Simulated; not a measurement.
**MgO (Fm-3m): Cl_O, q = 0**

Aim: the structure, spin and electronic states of Cl_O in MgO (Fm-3m) with charge 0. The model is a cell of 54 host atoms with 1 O taken out and 1 Cl put in.

Method: plane-wave PAW DFT, r2SCAN; relaxation and single points of a defect supercell.

**1. Starting point**

The cell holds 54 atoms: 27 Mg, 26 O and 1 Cl. Its edges and angles: a = 8.925 Å, b = 8.925 Å, c = 8.925 Å, α = 60.0°, β = 60.0°, γ = 60.0°. It derives from MgO (space group Fm-3m). Nearest the centre at fractional (0.500, 0.500, 0.500): Cl28 at 0.00 Å, Mg51 at 2.10 Å, Mg47 at 2.10 Å, Mg35 at 2.10 Å, Mg45 at 2.10 Å, Mg29 at 2.10 Å, Mg33 at 2.10 Å, O30 at 2.98 Å.

Structure file:

```xyz
54
Lattice="0.0000 6.3112 6.3112 6.3112 0.0000 6.3112 6.3112 6.3112 0.0000" Properties=species:S:1:pos:R:3 pbc="T T T"
Mg    0.0000    0.0000    0.0000
O     2.1037    2.1037    2.1037
Mg    2.1037    2.1037    0.0000
O     4.2075    4.2075    2.1037
Mg    4.2075    4.2075    0.0000
O     6.3112    6.3112    2.1037
Mg    2.1037    0.0000    2.1037
O     4.2075    2.1037    4.2075
Mg    4.2075    2.1037    2.1037
O     6.3112    4.2075    4.2075
Mg    6.3112    4.2075    2.1037
O     8.4150    6.3112    4.2075
Mg    4.2075    0.0000    4.2075
O     6.3112    2.1037    6.3112
Mg    6.3112    2.1037    4.2075
O     8.4150    4.2075    6.3112
Mg    8.4150    4.2075    4.2075
O    10.5187    6.3112    6.3112
Mg    0.0000    2.1037    2.1037
O     2.1037    4.2075    4.2075
Mg    2.1037    4.2075    2.1037
O     4.2075    6.3112    4.2075
Mg    4.2075    6.3112    2.1037
O     6.3112    8.4150    4.2075
Mg    2.1037    2.1037    4.2075
O     4.2075    4.2075    6.3112
Mg    4.2075    4.2075    4.2075
Cl    6.3112    6.3112    6.3112
Mg    6.3112    6.3112    4.2075
O     8.4150    8.4150    6.3112
Mg    4.2075    2.1037    6.3112
O     6.3112    4.2075    8.4150
Mg    6.3112    4.2075    6.3112
O     8.4150    6.3112    8.4150
Mg    8.4150    6.3112    6.3112
O    10.5187    8.4150    8.4150
Mg    0.0000    4.2075    4.2075
O     2.1037    6.3112    6.3112
Mg    2.1037    6.3112    4.2075
O     4.2075    8.4150    6.3112
Mg    4.2075    8.4150    4.2075
O     6.3112   10.5187    6.3112
Mg    2.1037    4.2075    6.3112
O     4.2075    6.3112    8.4150
Mg    4.2075    6.3112    6.3112
O     6.3112    8.4150    8.4150
Mg    6.3112    8.4150    6.3112
O     8.4150   10.5187    8.4150
Mg    4.2075    4.2075    8.4150
O     6.3112    6.3112   10.5187
Mg    6.3112    6.3112    8.4150
O     8.4150    8.4150   10.5187
Mg    8.4150    8.4150    8.4150
O    10.5187   10.5187   10.5187
```

The host's dielectric constants go in as inputs: 3.24 for the electrons alone, 10.37 with the ions, from a response run on this crystal (DFPT, PBEsol) at that run's own cell.

The cell's shortest repeat is 8.9 Å.

The total moment is held at 1 μB.

**2. Relaxing the atoms, r2SCAN**

Each atom starts 0.05 Å or so off its site in a random direction: a symmetric start keeps its symmetry, and would miss off-centre moves and Jahn–Teller distortions. Forces are taken at one point at (¼, ¼, ¼). The electron count is odd, so at least one spin is unpaired; this run locks the moment at 1 μB.

The input, q0_M1.relax/input.yaml:

```yaml
crystal:
  lattice:
    - [0.0, 2.10374764, 2.10374764]
    - [2.10374764, 0.0, 2.10374764]
    - [2.10374764, 2.10374764, 0.0]
  atoms:
    - { symbol: Mg, position: [0.0, 0.0, 0.0] }
    - { symbol: O, position: [0.5, 0.5, 0.5] }
  supercell: [3, 3, 3]
  defects: [{ substitution: { at: 27, symbol: Cl } }]
basis:
  ecutwfc: 500
  xc_grid: 2
hamiltonian:
  xc: r2scan
  pseudopotentials: { kind: paw, paw: { folder: soft_1 } }
kpoints:
  mp_grid: { grid: [1, 1, 1], shift: [0.25, 0.25, 0.25] }
magnetization:
  spin_polarized: true
  initial_magnetization: 1
  spin_locking: { lock_magnetization: hard }
scf:
  occupations: { method: fixed }
  max_iter: 100
output:
  forces: true
  charged_corrections: { epsilon: 3.24, static_epsilon: 10.37 }
relax:
  f_tol: 0.02
  max_steps: 80
  random_displacement: { amplitude: 0.05, seed: 5626 }
checkpoint:
  write: "../q0_M1.relax.run"
  compress: false
  write_wavefunctions: true
  write_every: 100000
```

Started as:

```
dft run input.yaml --threads 4 --pin off --max-ram 7536MiB --backend cpu --events-out ev --progress --plain --runs-dir out
```

Numbers of over 12 decimals in the logs are rounded to 6 here.

Log:

```text
[... repeated set-up lines and file paths are left out, and long positions are rounded to six places ...]
Warning: This run holds its total moment fixed (magnetization.spin_locking.lock_magnetization: hard) and mixes its density by anderson or broyden (scf.mixing.algorithm, typed or taken by auto). [...]
Engine: dft, aarch64-unknown-linux-gnu
Pseudopotentials: kind: paw
Pseudopotential: Mg, paw, valence charge 10, recommended cutoff 500 eV (meta_gga), soft_1/Mg.paw
Pseudopotential: O, paw, valence charge 6, recommended cutoff 500 eV (meta_gga), soft_1/O.paw
Pseudopotential: Cl, paw, valence charge 7, recommended cutoff 500 eV (meta_gga), soft_1/Cl.paw
Functional definition: r2SCAN
  parameter k0 = 0.174
  parameter k1 = 0.065
  parameter a1 = 4.9479
  exchange = r2scan_x(k0 = k0, k1 = k1, a1 = a1)
  correlation = r2scan_c
Crystal: 54 atoms, lattice volume = 502.776 Å³
Basis set: ecut = 500 eV, 12675 PW (Γ), exchange–correlation on 144×144×144 points (8 copies of the dense FFT grid, shifted against one another)
Bands: 271, of which v1, the nominal top of the filled ones, is band 217 counted from 1 (216 counted from 0)
Symmetry: 1 space group operations
k-points: 1
Non-local potential: Mg, projectors of the file, l = 0: 3, l = 1: 2, l = 2: 1
Non-local potential: O, projectors of the file, l = 0: 2, l = 1: 2, l = 2: 1
Non-local potential: Cl, projectors of the file, l = 0: 2, l = 1: 2, l = 2: 1
PAW form: soft (Blöchl's): semilocal exchange-correlation on the pseudo side does not see the compensation charge
PAW frozen core: Mg, regenerated for the run's functional (the file was generated under x = pbe(κ = 0.804, μ = 0.219515), c = pbe(β = 0.066725))
PAW frozen core: O, regenerated for the run's functional (the file was generated under x = pbe(κ = 0.804, μ = 0.219515), c = pbe(β = 0.066725))
PAW frozen core: Cl, regenerated for the run's functional (the file was generated under x = pbe(κ = 0.804, μ = 0.219515), c = pbe(β = 0.066725))
PAW one-centre angular grid: Mg, 302 points (default); XC on 224 Gauss nodes
PAW one-centre angular grid: O, 302 points (default); XC on 160 Gauss nodes
PAW one-centre angular grid: Cl, 302 points (default); XC on 160 Gauss nodes
Initial density: superposition of atomic densities (chi_scale 0.1, normalization cell, long waves kept (reshape's long-wave potential 0.06 eV rms))
Starting moments: Σ|m| = 1 μB on 54 of 54 sites
Initial wavefunctions: pseudopotential atomic-orbital guess
Functional: x = r2scan, c = r2scan; τ floored in thin density (d = 2e-4 eV/Å³)
SCF iter   1: F=—  HF=-67949.628815 eV  |F-HF|=—  |Δ(HF+E_count)|=         —  Δρ=4.14e-2 (↑3.75e-2 ↓4.14e-2)  dr2=1.89e1  dr2_τ=4.88e-1  dr2_m=2.06e-2  M=1.000 μB ∫|m|=1.000 μB  β_m=1.20  ethr=3.10e-3  ⟨swp⟩=6.0  Hψ=1642  notcnv=0  defer=100
preconditioner: auto → Resta (q_TF=auto, 2.661 Å⁻¹)  ε∞=3.0  [insulator: Δε(μ)=1.803 eV  Ē_g=17.072 eV  n_scr=168 (ndim 8)  ℏωp=24.4 eV  f_vac=0.000  ε∞_Penn≈3.0]
spin=Collinear: Resta preconditioning applied to the charge; magnetization (m = ρ↑ − ρ↓) channel mixes plain (no charge-response kernel on spin).
SCF iter   2: F=—  HF=-67954.908525 eV  |F-HF|=—  |Δ(HF+E_count)|=    5.28e0  Δρ=2.80e-2 (↑2.80e-2 ↓2.74e-2)  dr2=9.86e0  dr2_τ=8.04e-2  dr2_m=8.65e-4  M=1.000 μB ∫|m|=1.034 μB  β_m=1.20  ethr=3.10e-3  ⟨swp⟩=4.0  Hψ=995  notcnv=0  defer=102  κ⁻¹=1.0e0(r=1)
SCF iter   3: F=—  HF=-67958.319573 eV  |F-HF|=—  |Δ(HF+E_count)|=    3.41e0  Δρ=8.93e-3 (↑8.27e-3 ↓8.93e-3)  dr2=9.59e-1  dr2_τ=1.98e-2  dr2_m=4.32e-3  M=1.000 μB ∫|m|=1.032 μB  β_m=1.20  ethr=2.28e-3  ⟨swp⟩=4.5  Hψ=912  notcnv=0  defer=102  κ⁻¹=8.2e-2(r=2)
SCF iter   4: F=—  HF=-67959.141191 eV  |F-HF|=—  |Δ(HF+E_count)|=   8.22e-1  Δρ=4.69e-3 (↑4.50e-3 ↓4.69e-3)  dr2=1.89e-1  dr2_τ=3.94e-3  dr2_m=8.60e-4  M=1.000 μB ∫|m|=1.031 μB  β_m=1.20  ethr=2.21e-4  ⟨swp⟩=5.0  Hψ=979  notcnv=0  defer=103  κ⁻¹=6.3e-3(r=3)
SCF iter   5: F=—  HF=-67959.223003 eV  |F-HF|=—  |Δ(HF+E_count)|=   8.18e-2  Δρ=1.46e-3 (↑1.46e-3 ↓1.27e-3)  dr2=2.04e-2  dr2_τ=3.11e-4  dr2_m=1.67e-3  M=1.000 μB ∫|m|=1.029 μB  β_m=1.20  ethr=4.37e-5  ⟨swp⟩=2.5  Hψ=882  notcnv=0  defer=105  κ⁻¹=2.8e-3(r=4)
SCF iter   6: F=—  HF=-67959.239261 eV  |F-HF|=—  |Δ(HF+E_count)|=   1.63e-2  Δρ=5.37e-4 (↑5.37e-4 ↓5.36e-4)  dr2=2.19e-3  dr2_τ=8.03e-5  dr2_m=1.82e-5  M=1.000 μB ∫|m|=1.028 μB  β_m=1.20  ethr=4.71e-6  ⟨swp⟩=2.0  Hψ=880  notcnv=0  defer=105  κ⁻¹=1.8e-4(r=5)
SCF iter   7: F=—  HF=-67959.243736 eV  |F-HF|=—  |Δ(HF+E_count)|=   4.47e-3  Δρ=2.79e-4 (↑2.79e-4 ↓2.79e-4)  dr2=5.91e-4  dr2_τ=2.20e-5  dr2_m=2.94e-6  M=1.000 μB ∫|m|=1.027 μB  β_m=1.20  ethr=5.05e-7  ⟨swp⟩=2.0  Hψ=979  notcnv=0  defer=105  κ⁻¹=3.3e-5(r=6)
SCF iter   8: F=—  HF=-67959.245685 eV  |F-HF|=—  |Δ(HF+E_count)|=   1.95e-3  Δρ=1.04e-4 (↑1.04e-4 ↓1.01e-4)  dr2=9.60e-5  dr2_τ=3.38e-6  dr2_m=3.32e-7  M=1.000 μB ∫|m|=1.027 μB  β_m=1.20  ethr=1.36e-7  ⟨swp⟩=2.0  Hψ=880  notcnv=0  defer=105  κ⁻¹=7.1e-6(r=7)
SCF iter   9: F=—  HF=-67959.245867 eV  |F-HF|=—  |Δ(HF+E_count)|=   1.82e-4  Δρ=3.27e-5 (↑3.27e-5 ↓3.15e-5)  dr2=1.14e-5  dr2_τ=2.44e-7  dr2_m=1.01e-7  M=1.000 μB ∫|m|=1.027 μB  β_m=1.20  ethr=2.22e-8  ⟨swp⟩=2.5  Hψ=873  notcnv=0  defer=105  κ⁻¹=9.5e-7(r=8)
SCF iter  10: F=-67959.245884 eV  HF=-67959.245879 eV  |F-HF|=4.52e-6  |Δ(HF+E_count)|=   1.19e-5  Δρ=1.66e-5 (↑1.66e-5 ↓1.64e-5)  dr2=1.96e-6  dr2_τ=6.36e-8  dr2_m=3.90e-8  M=1.000 μB ∫|m|=1.027 μB  ethr=2.31e-9  ⟨swp⟩=4.0  Hψ=1285  notcnv=0
SCF 1 converged in 10 iterations: F = -67959.245884 eV  dr2 = 1.96e-6
  greatest PAW one-centre occupation: 1.000 electrons in one spin orbital (limit 2), on the Mg atom at site 0 (counted from 0), in its partial waves of l = 0
relax step   1: F+E_penalty+E_count = -67959.24588378 eV  Δ(F+E_penalty+E_count) = +0.000e0 eV  max|allowed force component| = 5.873e0 eV/Å  Δτ_max = 0.0000 Å  (10 SCF iters, dr2 threshold 1.00e-5 eV, accepted)
[... the SCF cycles and remarks between the steps are left out from here to the last step ...]
relax step   2: F+E_penalty+E_count = -67962.40665130 eV  Δ(F+E_penalty+E_count) = -3.161e0 eV  max|allowed force component| = 1.738e0 eV/Å  Δτ_max = 0.1585 Å  (7 SCF iters, dr2 threshold 1.00e-4 eV, accepted)
relax step   3: F+E_penalty+E_count = -67962.65899158 eV  Δ(F+E_penalty+E_count) = -2.523e-1 eV  max|allowed force component| = 2.213e0 eV/Å  Δτ_max = 0.1698 Å  (7 SCF iters, dr2 threshold 1.00e-4 eV, accepted)
relax step   4: F+E_penalty+E_count = -67962.97262126 eV  Δ(F+E_penalty+E_count) = -3.136e-1 eV  max|allowed force component| = 4.881e-2 eV/Å  Δτ_max = 0.1551 Å  (7 SCF iters, dr2 threshold 1.00e-4 eV, accepted)
relax step   5: F+E_penalty+E_count = -67962.97262186 eV  Δ(F+E_penalty+E_count) = -6.071e-7 eV  max|allowed force component| = 4.893e-2 eV/Å  Δτ_max = 0.0000 Å  (4 SCF iters, accepted)
SCF iter   1: F=—  HF=-67962.972686 eV  |F-HF|=—  |Δ(HF+E_count)|=         —  Δρ=1.62e-4 (↑1.50e-4 ↓1.62e-4)  dr2=3.14e-4  dr2_τ=5.43e-4  dr2_m=6.06e-7  M=1.000 μB ∫|m|=1.025 μB  β_m=1.20  ethr=4.30e-7  ⟨swp⟩=5.0  Hψ=1132  notcnv=0  defer=104
SCF iter   2: F=—  HF=-67962.972709 eV  |F-HF|=—  |Δ(HF+E_count)|=   2.26e-5  Δρ=1.13e-4 (↑1.13e-4 ↓1.11e-4)  dr2=1.61e-4  dr2_τ=2.77e-6  dr2_m=2.08e-8  M=1.000 μB ∫|m|=1.025 μB  β_m=1.20  ethr=7.24e-8  ⟨swp⟩=2.0  Hψ=900  notcnv=0  defer=104  κ⁻¹=1.0e0(r=1)
SCF iter   3: F=—  HF=-67962.972733 eV  |F-HF|=—  |Δ(HF+E_count)|=   2.41e-5  Δρ=5.01e-5 (↑4.79e-5 ↓5.01e-5)  dr2=3.03e-5  dr2_τ=5.99e-7  dr2_m=4.33e-8  M=1.000 μB ∫|m|=1.025 μB  β_m=1.20  ethr=3.71e-8  ⟨swp⟩=2.0  Hψ=839  notcnv=0  defer=97  κ⁻¹=9.0e-2(r=2)
SCF iter   4: F=—  HF=-67962.973316 eV  |F-HF|=—  |Δ(HF+E_count)|=   5.83e-4  Δρ=1.20e-5 (↑1.11e-5 ↓1.20e-5)  dr2=1.34e-6  dr2_τ=1.77e-8  dr2_m=9.82e-9  M=1.000 μB ∫|m|=1.025 μB  β_m=1.20  ethr=7.00e-9  ⟨swp⟩=2.0  Hψ=880  notcnv=0  defer=95  κ⁻¹=1.2e-3(r=3)
SCF iter   5: F=—  HF=-67962.973317 eV  |F-HF|=—  |Δ(HF+E_count)|=   8.21e-7  Δρ=6.88e-6 (↑6.88e-6 ↓5.50e-6)  dr2=3.43e-7  dr2_τ=5.02e-9  dr2_m=8.42e-9  M=1.000 μB ∫|m|=1.025 μB  β_m=1.20  ethr=3.11e-10  ⟨swp⟩=2.0  Hψ=842  notcnv=0  defer=95  κ⁻¹=4.3e-4(r=4)
SCF iter   6: F=—  HF=-67962.973317 eV  |F-HF|=—  |Δ(HF+E_count)|=   2.14e-7  Δρ=3.64e-6 (↑3.12e-6 ↓3.64e-6)  dr2=1.10e-7  dr2_τ=1.77e-9  dr2_m=7.05e-10  M=1.000 μB ∫|m|=1.025 μB  β_m=1.20  ethr=2.31e-11  ⟨swp⟩=3.0  Hψ=1413  notcnv=0  κ⁻¹=6.7e-5(r=5)
SCF iter   7: F=-67962.973317 eV  HF=-67962.973317 eV  |F-HF|=6.40e-9  |Δ(HF+E_count)|=   6.01e-8  Δρ=8.39e-7 (↑8.39e-7 ↓7.50e-7)  dr2=6.75e-9  dr2_τ=2.07e-10  dr2_m=1.92e-10  M=1.000 μB ∫|m|=1.025 μB  ethr=2.31e-11  ⟨swp⟩=3.0  Hψ=1386  notcnv=0
SCF 6 converged in 7 iterations: F = -67962.973317 eV  dr2 = 6.75e-9
relax step   6: F+E_penalty+E_count = -67962.97331690 eV  Δ(F+E_penalty+E_count) = -6.950e-4 eV  max|allowed force component| = 3.033e-3 eV/Å  Δτ_max = 0.0034 Å  (7 SCF iters, accepted)
NSCF: frozen V_eff on 1 k-points
the band table was solved once a step of the walk had ended and its energy, with any forces and stress, was formed, with the checks that follow a solve (2242 applications of the Hamiltonian). They found nothing against the state; [...]
iter 1 solved again at ethr=1.58e-12 eV; its pass at ethr=3.10e-3 eV (dr2=6.84e-9 eV) is discarded
SCF iter   1: F=—  HF=-67962.973317 eV  |F-HF|=—  |Δ(HF+E_count)|=         —  Δρ=8.38e-7 (↑8.38e-7 ↓7.49e-7)  dr2=6.74e-9  dr2_τ=2.07e-10  dr2_m=1.92e-10  M=1.000 μB ∫|m|=1.025 μB  β_m=1.20  ethr=1.58e-12  ⟨swp⟩=2.0  Hψ=1647  notcnv=0
SCF iter   2: F=-67962.973317 eV  HF=-67962.973317 eV  |F-HF|=3.42e-9  |Δ(HF+E_count)|=   3.59e-9  Δρ=5.89e-7 (↑5.69e-7 ↓5.89e-7)  dr2=4.01e-9  dr2_τ=8.63e-11  dr2_m=8.22e-12  M=1.000 μB ∫|m|=1.025 μB  ethr=1.56e-12  ⟨swp⟩=2.0  Hψ=983  notcnv=0
SCF 7 converged in 2 iterations: F = -67962.973317 eV  dr2 = 4.01e-9
NSCF: frozen V_eff on 1 k-points
the band table was solved once a step of the walk had ended and its energy, with any forces and stress, was formed, with the checks that follow a solve (1615 applications of the Hamiltonian). They found nothing against the state; [...]
SCF converged after 2 iterations
Stability not checked: this state was not tested for a lower state beside it, because the mixer in use, unlike msr1, does not test its closes by its own steps (another_mixer; see scf.mixing.algorithm and scf.lower_state_search)
Magnetization: 1.0000 μB (217.0000 up, 216.0000 down)
Absolute magnetization: 1.0253 μB (∫|ρ↑−ρ↓|, with the PAW one-centre terms)
Spin contamination: 0.0002 ħ² per cell (⟨S²⟩ above its minimum at these occupations)
Per-site moments (μB) at R_I (Å): [(0.00426152, 0.850561), (0.010502, 0.866265), (0.00606587, 0.866265), [... 51 left out ...]
Free energy (F): -67962.973317 eV
Harris-Foulkes:  -67962.973317 eV  (|F-HF|=3.42e-9)
Internal energy: -67962.973317 eV  (E = F + TS)
E sigma→0 (E₀):  -67962.973317 eV
Fermi energy:    14.099328 (↑ 14.099328, ↓ 7.928582) eV
--- Per-component energies (eV) ---
  E_band       = -8325.521104
  E_kinetic    = 6610.713974
  E_local      = -45632.246205  (includes V_loc(G=0)·N_el)
  E_nonlocal   = 6642.727195
  E_hartree    = 15210.493198
  E_xc         = -2706.073369
  E_vxc        = -3876.081602  (∫ρ·V_xc dr)
  E_paw        = -13169.361624  (= ΣΔE_a)
  E_vpaw       = -2736.650757  (= ΣTr[D̂ρ^β])
  E_aug_tail   = 0.006974  (compensation charges beyond the density's cutoff)
  E_vtau       = 245.022722  (kinetic-family band-sum trace: ∫τ·v_τ [+ j·A + Jᵃ·Aᵃ] dr)
  E_ewald      = -34917.558966
  E_core_change = -1.674494  (= ΣΔE_core)
  E_smearing   = -0.000000  (= −TS)
  E_closure    = -0.000000  (closes the sum)
  Σ components = -67962.973317   (vs F -67962.973317, Δ=0.00e0)
--- Forces (eV/Å), atoms counted from 1 ---
  atom   1  Mg    -0.00065808     0.00054031     0.00006362
  atom   2  O     -0.00092794     0.00056139     0.00016122
  [... 9 atoms left out ...]
  atom  12  O      0.00002799     0.00004193    -0.00059833
  [... 15 atoms left out ...]
  atom  28  Cl    -0.00129425     0.00098213    -0.00044216
  atom  29  Mg    -0.00067631     0.00032278    -0.00180541
  atom  30  O      0.00007487     0.00189004    -0.00126280
  [... 1 atom left out ...]
  atom  32  O     -0.00060817    -0.00091771    -0.00052203
  atom  33  Mg    -0.00154160    -0.00032137    -0.00145729
  [... 1 atom left out ...]
  atom  35  Mg    -0.00088192     0.00099348    -0.00002944
  [... 9 atoms left out ...]
  atom  45  Mg    -0.00162159     0.00028626     0.00043850
  [... 1 atom left out ...]
  atom  47  Mg    -0.00134847     0.00008345    -0.00034763
  [... 3 atoms left out ...]
  atom  51  Mg    -0.00070472     0.00087644     0.00281912
  [... 3 atoms left out ...]
  max |Σ_I F_I| component: 5.48e-2 eV/Å
--- Band table (eV) ---
  k-point 0 ↑: bands = ["-67.2210", "-67.2204", "-67.2199", "-67.2198", [... 263 left out ...] "21.3848", "21.4569", "21.5358", "21.7103"]
  k-point 0 ↓: bands = ["-67.2169", "-67.2163", "-67.2159", "-67.2157", [... 263 left out ...] "21.4670", "21.5301", "21.6131", "21.7769"]
--- Relaxed structure (6 steps of the walk, 6 accepted, 0 SCFs on fresh bases) ---
  F+E_penalty+E_count = -67962.97331690 eV   max|allowed force component| = 3.033e-3 eV/Å
  atoms:
    - { symbol: Mg, position: [0.000872, -0.001117, -0.000470] }
    - { symbol: O, position: [0.167266, 0.165258, 0.165911] }
    [... 9 atoms left out ...]
    - { symbol: O, position: [0.167811, 0.498882, 0.832595] }
    [... 15 atoms left out ...]
    - { symbol: Cl, position: [0.500864, 0.498897, 0.499531] }
    - { symbol: Mg, position: [0.317883, 0.315892, 0.682491] }
    - { symbol: O, position: [0.500900, 0.498923, 0.832509] }
    [... 1 atom left out ...]
    - { symbol: O, position: [0.500893, 0.831951, 0.166451] }
    - { symbol: Mg, position: [0.317886, 0.681879, 0.316521] }
    [... 1 atom left out ...]
    - { symbol: Mg, position: [0.317896, 0.681892, 0.682528] }
    [... 9 atoms left out ...]
    - { symbol: Mg, position: [0.683841, 0.315889, 0.316538] }
    [... 1 atom left out ...]
    - { symbol: Mg, position: [0.683880, 0.315930, 0.682525] }
    [... 3 atoms left out ...]
    - { symbol: Mg, position: [0.683868, 0.681876, 0.316560] }
    [... 3 atoms left out ...]
```

Run time: 2.6 min. Hardware: 4 threads of Arm Neoverse V2, shared host; peak memory 2.4 GiB; 10 min of CPU time.

Step by step:

```csv
step,energy less that of the first step (eV),largest force component (eV/Å)
1,0.0000,5.8731
2,-3.1608,1.7377
3,-3.4131,2.2134
4,-3.7267,0.0488
5,-3.7267,0.0489
6,-3.7274,0.0030
```

The atoms that moved most (Å, from the sites as typed, ahead of the random displacement, the mean shift of all atoms taken out):

```csv
atom,dx,dy,dz,length
Mg35,0.206,0.000,0.000,0.206
Mg47,0.000,0.206,0.000,0.206
Mg33,0.000,-0.206,0.000,0.206
Mg29,0.000,0.000,-0.206,0.206
Mg51,0.000,0.000,0.206,0.206
Mg45,-0.206,0.000,0.000,0.206
O18,0.042,0.000,0.000,0.042
O42,0.000,0.042,0.000,0.042
```

The largest force component ends at 0.0030 eV/Å, within the tolerance of 0.02 eV/Å. The energy fell by 3.73 eV, counted from the randomly displaced start.

Neighbours of Cl28 at the end:

```csv
atom,distance (Å)
Mg51,2.310
Mg29,2.310
Mg33,2.310
Mg35,2.310
Mg45,2.310
Mg47,2.310
O34,2.972
O30,2.972
O26,2.972
O10,2.972
O22,2.972
O46,2.972
O12,2.973
O16,2.973
O24,2.973
O44,2.973
```

[end of part 1 of 2]

[Logs are printed without paths, hosts, clocks, repeated set-up lines and the standing remarks that a program may print on its own settings, such as how far it seeks lower states.]

[Hosts, paths, dates, database ids (printed as entryN), source tags and the programs' standing remarks are cut or masked in the printed files.]

[A defect's name tells the site on which it was built; relaxed atoms can leave that site.]

[For some hosts the program warned that the k-mesh of the response run may be too coarse for force constants and the static dielectric constant; such warnings are not shown here.]
